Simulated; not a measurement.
**MoSe2 (model structure): second-harmonic generation and kin**

How strongly does MoSe2 (model structure) double the frequency of light? The structure is a model built here, which may or may not match a known phase.

Calculated with an electronic-structure code; DFT, PBE, plane-wave PAW, default files, scalar-relativistic, independent-particle optical response without local fields.

## 1. The structure

The cell holds 3 atoms: 1 Mo and 2 Se. Cell: a = 3.394 Å, b = 3.394 Å, c = 30.419 Å, α = 90.0°, β = 90.0°, γ = 60.0°. All S replaced by Se in a single layer of MoS2. Vacuum lies along c. The height across the vacuum is the one that the program set for its solve, not the one typed.

Structure file:

```cif
data_structure
_symmetry_space_group_name_H-M 'P 1'
_symmetry_Int_Tables_number 1
_cell_length_a 3.3944
_cell_length_b 3.3944
_cell_length_c 30.4194
_cell_angle_alpha 90.000
_cell_angle_beta 90.000
_cell_angle_gamma 60.000
_cell_volume 303.53
loop_
_atom_site_label
_atom_site_type_symbol
_atom_site_fract_x
_atom_site_fract_y
_atom_site_fract_z
_atom_site_occupancy
Mo1 Mo 0.66667 0.66667 0.31374 1
Se2 Se 0.00000 0.00000 0.25923 1
Se3 Se 0.00000 0.00000 0.36804 1
```

## 2. Relaxation

The structure was built or cut out here, so it is relaxed before any spectrum is computed.

This step: DFT, PBE, plane-wave PAW, default files, scalar-relativistic, relaxation.

input.yaml reads:

```yaml
crystal:
  lattice:
    - [3.3943956, 0.0, 0.0]
    - [1.6971978, 2.93963283, 0.0]
    - [0.0, 0.0, 19.08115]
  atoms:
    - { symbol: Mo, position: [0.66666667, 0.66666667, 0.5001731] }
    - { symbol: Se, position: [0.0, 0.0, 0.41327313] }
    - { symbol: Se, position: [0.0, 0.0, 0.58672687] }
  periodic: [true, true, false]
kpoints:
  mp_grid: { grid: [8, 8, 1] }
scf:
  occupations: { method: fermi_dirac, width: 0.05 }
hamiltonian:
  xc: pbe
  pseudopotentials: { kind: paw }
output:
  forces: true
  stress: true
relax:
  f_tol: 0.02
  max_steps: 50
  cell: {}
```

Run with:

```bash
$ dft run input.yaml --threads 4 --pin off --max-ram 8192MiB --backend cpu --events-out ev --progress --plain --runs-dir out
```

Numbers of over 12 decimals in the logs are rounded to 6 here.

The program printed:

```text
[...]
cell:  # Å, volume = 290.3555 Å³
    - [3.319896, 0, 0]
    - [1.659948, 2.875114, 0]
    - [0, 0, 30.419393662002]
  atoms:
    - { symbol: Mo, position: [0.666667, 0.666667, 0.313671] }
    - { symbol: Se, position: [-5.650091695993075e-19, 3.7007434016308443e-17, 0.258808] }
    - { symbol: Se, position: [6.606721377757308e-19, 3.700743401630844e-17, 0.368534] }
[key lines of the parts left out:]
SCF converged after 8 iterations
Free energy (F): -15896.226448 eV
Fermi energy:    -4.585997 eV
P = ½ c Tr σ = 0.0008 N/m
```

The job ended after 7.3 s (4 threads of Intel Xeon 6975P-C (Granite Rapids), shared host; peak memory 0.65 GiB).

With the open boundary the program solves in a cell lengthened to 30.4 Å along the normal; volumes below are of that cell.

Step by step:

```
step  energy less that of the first step (eV)  largest force component (eV/Å)  volume (Å³)
   1                                   0.0000                          0.2094       303.53
   2                                  -0.0372                          0.0901       286.55
   3                                  -0.0405                          0.0889       290.75
   4                                  -0.0409                          0.0238       290.51
   5                                  -0.0409                          0.0003       290.36
  6*                                  -0.0405                          0.0003       290.36
```

Relaxation steps marked * repeat the geometry before them on a plane-wave basis chosen anew for their cell, so energy and pressure can jump there.

Forces are held to the 6 operations that the run works with; a distortion that breaks them can't arise in this run.

```
cell as run  before  after  change
      a (Å)   3.394  3.320  -2.2 %
      b (Å)   3.394  3.320  -2.2 %
```

The atoms that moved most (Å, along periodic axes as changes of fractional coordinates times the final cell, across vacuum about the mean position):

```
atom     dx     dy      dz  length
 Se3  0.000  0.000   0.015   0.015
 Se2  0.000  0.000  -0.013   0.013
```

Final coordinates:

```xyz
3
Lattice="3.3199 0.0000 0.0000 1.6599 2.8751 0.0000 0.0000 0.0000 30.4194" Properties=species:S:1:pos:R:3
Mo    3.3199    1.9167    9.5417
Se    0.0000    0.0000    7.8728
Se    0.0000    0.0000   11.2106
```

The relaxation ends with a largest force component of 3.2e-4 eV/Å.

## 3. Ground state and bands

First the ground state: is it a metal or has it a gap?

This step: DFT, PBE, plane-wave PAW, default files, scalar-relativistic, ground state.

input.yaml reads:

```yaml
crystal:
  lattice:
    - [3.3198958009, 0.0, 0.0]
    - [1.6599479004, 2.8751141015, 0.0]
    - [0.0, 0.0, 18.34]
  atoms:
    - { symbol: Mo, position: [0.6666666667, 0.6666666667, 0.5000006834] }
    - { symbol: Se, position: [0.0, 0.0, 0.4090021179] }
    - { symbol: Se, position: [0.0, 0.0, 0.5909978821] }
kpoints:
  mp_grid: { grid: [8, 8, 1] }
  band_path:
    path:
      - [0.0, 0.0, 0.0]
      - [0.0, -0.5, 0.0]
      - [0.33333333, -0.33333333, 0.0]
      - [0.0, 0.0, 0.0]
    npoints: 20
scf:
  occupations: { method: fermi_dirac, width: 0.05 }
  n_extra_bands: 7
hamiltonian:
  xc: pbe
  pseudopotentials: { kind: paw }
output:
  forces: true
  stress: true
  populations: true
  write_bands: true
  write_density: true
  write_potential: true
  elf: true
  volumetric_format: npy
```

The program printed:

```text
[...]
Crystal: 3 atoms, lattice volume = 175.057 Å³
Basis set: ecut = 420 eV, 3457 PW (Γ), exchange–correlation on 48×48×250 points (8 copies of the dense FFT grid, shifted against one another)
Bands: 30, of which v1, the nominal top of the filled ones, is band 23 counted from 1 (22 counted from 0)
[...]
k-points: 10 of 64 (time reversal used)
[...]
SCF 1 converged in 7 iterations: F = -15896.226446 eV  dr2 = 9.64e-9
[...]
SCF converged after 7 iterations
Free energy (F): -15896.226446 eV
[...]
Fermi energy:    1.422663 eV
[...]
```

Run time: 2.4 s. Hardware: 4 threads; peak memory 0.58 GiB; 8.6 s of CPU time.

This step gave:

```
free energy                  : -15896.2264 eV
Fermi energy                 : 1.423 eV
gap by band count            : 1.693 eV
electrons                    : 46
symmetry operations          : 12
gap on the path              : 1.448 eV
least direct gap on the path : 1.448 eV
```

There is a gap, 1.45 eV on the path.

## 4. Spectrum

The spectrum is a sum over vertical transitions between filled and empty bands at the fixed density, so many empty bands are needed.

This step: DFT, PBE, plane-wave PAW, default files, scalar-relativistic, independent-particle optical response without local fields.

input.yaml, the sections that differ from step 3:

```yaml
kpoints:
  mp_grid: { grid: [8, 8, 1] }
scf:
  occupations: { method: fixed }
output:
  optics:
    e_range: [0, 15]
    de: 0.05
    sigma: 0.2
    nscf_kmesh: { grid: [21, 21, 1] }
    bands: { spectra_wanted_up_to: 15 }
# crystal, hamiltonian: as in step 3
```

The program printed:

```text
Warning: the atoms were moved onto the symmetric positions of the space group found under crystal.symmetry.tolerance 1.0e-5 (fractional; no operation is sought that the atoms, as they stand in a round, miss by more than twice it, and no atom is moved by as much as it), and the run uses the moved positions. Before a round's move an operation carried an atom to 1.67e-5 Å from where it should land, the largest such dist [...]
[...]
Crystal: 3 atoms, lattice volume = 175.057 Å³
Basis set: ecut = 420 eV, 3457 PW (Γ)
Bands: 28, of which v1, the nominal top of the filled ones, is band 23 counted from 1 (22 counted from 0)
Symmetry: 12 space group operations
[...]
k-points: 10 of 64 (time reversal used)
[...]
SCF iter   1: F=—  HF=-15896.219689 eV  |F-HF|=—  |Δ(HF+E_count)|=         —  Δρ=2.88e-3  dr2=5.01e-3  ethr=1.77e-3  ⟨swp⟩=5.1  Hψ=1059  notcnv=0  defer=22
[...]
SCF iter  10: F=-15896.226465 eV  HF=-15896.226465 eV  |F-HF|=3.64e-12  |Δ(HF+E_count)|=  1.64e-11  Δρ=2.45e-8  dr2=1.82e-12  ethr=1.00e-12  ⟨swp⟩=11.7  Hψ=1104  notcnv=0
SCF 1 converged in 10 iterations: F = -15896.226465 eV  dr2 = 1.82e-12
[...]
NSCF: frozen V_eff on 48 k-points
[...]
output.optics: what the bands over the 64 summed would add to eps1, eps2 and the energy-loss function is held between a lower and an upper bound (8 Lanczos steps). eps1, eps2 and their loss function (loss_summed_bands) are given on every row as the summed bands alone make them. Along an axis, on a row where the two bounds hold the loss function to about 1 % of the greater of itself and 0.5 % of |1/eps|, its cell (loss_completed) is given, with the completed eps1 and eps2 that it is formed of (a cell that is left empty reads nan in the table and null in the record). The two bounds hold it so along every axis on all 301 rows up to 15.000 eV. [rest of the remark cut]
SCF converged after 10 iterations
Free energy (F): -15896.226465 eV
[...]
Internal energy: -15896.226465 eV  (E = F + TS)
E sigma→0 (E₀):  -15896.226465 eV
Fermi energy:    0.583393 eV
[...]
--- Band table (eV; the first three rows and the last of 10) ---
  k-point 0: bands = [... 19 lower, -1.1296, -0.4645, -0.4645, 0.4369, 3.5151, 3.5151, 3.7493, 3.7493, ... 1 higher]
  k-point 1: bands = [... 19 lower, -1.2335, -0.7842, -0.2715, 0.3490, 3.0165, 3.0675, 3.4542, 3.8076, ... 1 higher]
  k-point 2: bands = [... 19 lower, -1.3953, -0.7170, -0.6443, -0.0869, 2.5142, 2.9157, 3.2001, 4.2990, ... 1 higher]
  k-point 9: bands = [... 19 lower, -2.4449, -2.2654, -1.3181, 0.5834, 2.2762, 3.3780, 3.5620, 4.9070, ... 1 higher]
```

It took 20 s on 4 threads; peak memory 1.3 GiB.

Numbers from this step:

```
static polarisability along x                         : 8.491 Å
onset (0.5 % absorbance, or the direct gap if higher) : 1.448 eV
strongest absorbance peak                             : 3.135 eV
peak absorbance                                       : 20.30 %
least direct gap on the mesh                          : 1.448 eV
bands summed                                          : 64
spectra valid up to                                   : 21.21 eV
program's estimate of the k-sum error in Im epsilon   : 0.68 %
electrons in the f-sum                                : 22.12
```

The absorbance of the free sheet, E ∥ x or y has structure finer than the step of the table below, so its rows give means over 0.5 eV, whole bins alone (the curve runs from 0 to 15 eV). Peaks (eV: height): 2.45: 19.9, 3.15: 20.3, 3.95: 19.1, 5.75: 16.9, 9.80: 17.0.

Absorbance of the free sheet, E ∥ x or y against photon energy; means over each step:

photon energy (eV), absorbance of the free sheet, E ∥ x or y (%) and a bar:
```
      0.5        0.0 
      1.0        0.0 
      1.5        2.7 #####
      2.0        7.6 #############
      2.5       17.2 #############################
      3.0       17.9 ##############################
      3.5       16.6 ############################
      4.0       17.7 ##############################
      4.5       15.2 ##########################
      5.0       14.1 ########################
      5.5       15.5 ##########################
      6.0       13.3 ######################
      6.5        7.3 ############
      7.0        7.2 ############
      7.5        4.9 ########
      8.0        7.3 ############
      8.5        7.0 ############
      9.0        9.0 ###############
      9.5       14.7 #########################
     10.0       15.7 ##########################
     10.5       14.0 #######################
     11.0       13.6 #######################
     11.5       11.9 ####################
     12.0        9.7 ################
     12.5       10.7 ##################
     13.0        8.2 ##############
     13.5        7.8 #############
     14.0        8.0 #############
     14.5        7.4 ############
```

## 5. Second-order susceptibility

The static χ(2) follows from first-order wave functions by the 2n+1 theorem, local fields included.

This step: DFT, PBE, plane-wave PAW, default files, scalar-relativistic, static second-order response by perturbation theory.

input.yaml, the sections that differ from step 4:

```yaml
crystal:
  lattice:
    - [3.3198958009, 0.0, 0.0]
    - [1.6599479004, 2.8751141015, 0.0]
    - [0.0, 0.0, 18.34]
  atoms:
    - { symbol: Mo, position: [0.6666666667, 0.6666666667, 0.5000006834] }
    - { symbol: Se, position: [0.0, 0.0, 0.4090021179] }
    - { symbol: Se, position: [0.0, 0.0, 0.5909978821] }
  periodic: [true, true, false]
dielectric:
  raman: true
# kpoints, scf, hamiltonian: as in step 4
# output: removed
```

The program printed:

```text
[...]
Crystal: 3 atoms, lattice volume = 290.892 Å³
Basis set: ecut = 420 eV, 5777 PW (Γ), exchange–correlation on 48×48×432 points (8 copies of the dense FFT grid, shifted against one another)
Bands: 28, of which v1, the nominal top of the filled ones, is band 23 counted from 1 (22 counted from 0)
[...]
k-points: 21 of 64 (irreducible under 2 space group operations, time reversal used)
[...]
SCF 1 converged in 9 iterations: F = -15896.226447 eV  dr2 = 2.75e-11
[...]
DFPT response loops at Γ: preconditioner auto → none (the input reference at scf.mixing.eps_inf says where Resta's filter doesn't serve); β = 0.50; Broyden in place of MSR1
[...]
Bands: 24, of which v1, the nominal top of the filled ones, is band 23 counted from 1 (22 counted from 0)
k-points: 171
[...]
SCF 1 converged in 6 iterations: F = -15896.213454 eV  dr2 = 3.68e-11
[...]
SCF converged after 9 iterations
Free energy (F): -15896.226447 eV
[...]
Fermi energy:    -5.425401 eV
[...]
ε∞ (high-frequency dielectric tensor):
[...]
α∞ (the layer's polarisability for a field applied outside it; Å, Gaussian; ε∞ is over the cell's 30.476 Å):
[...]
solved inside a basis spanned on kpoints, on 18×18×2 k-points transformed towards the longest dipole: ε∞ is read to err by 1.5e-2, Z* by 1.7e-2 e (field_mesh: kpoints solves on kpoints); Z* is corrected for what the basis lacks
[...]
```

Elapsed: 9.7 min, on 4 threads; peak memory 3.3 GiB.

Numbers from this step:

| Property | Result |
| --- | --- |
| largest chi(2) component at low energy | 19.16 nm pm/V |

Static second-order susceptibility; symmetry ties some of these components together, cell value times cell height. Chi2, by row:

```
component  χ(2) (nm·pm/V)
      xxy           19.16
      yyy          -19.16
```

## 6. What came out

| Quantity | Value |
| --- | --- |
| gap on the path | 1.45 eV |
| least direct gap on the path | 1.45 eV |
| static polarisability along x | 8.49 Å |
| onset (0.5 % absorbance, or the direct gap if higher) | 1.45 eV |
| strongest absorbance peak | 3.13 eV |
| peak absorbance | 20.3 % |
| largest chi(2) component at low energy (second-order susceptibility) | 19.2 nm pm/V |

**Reading.** The largest component at low energy is 19.2 nm pm/V. In the base spectrum excitons and phonon-assisted transitions are missing, and so are local fields; PBE gaps are as a rule too small, which pulls the onset down and the polarisability up. In the base run ε includes the program's bounded estimate of what the bands above those summed add. In the base run the cell is 18.3 Å high, and the in-plane polarisability is (ε − 1) times that height over 4π; a run in another cell uses its own height.

[Logs are printed without paths, hosts, clocks, repeated set-up lines and the standing remarks that a program may print on its own settings, such as how far it seeks lower states.]

[Hosts, paths, dates, database ids (printed as entryN), source tags and the programs' standing remarks are cut or masked in the printed files.]
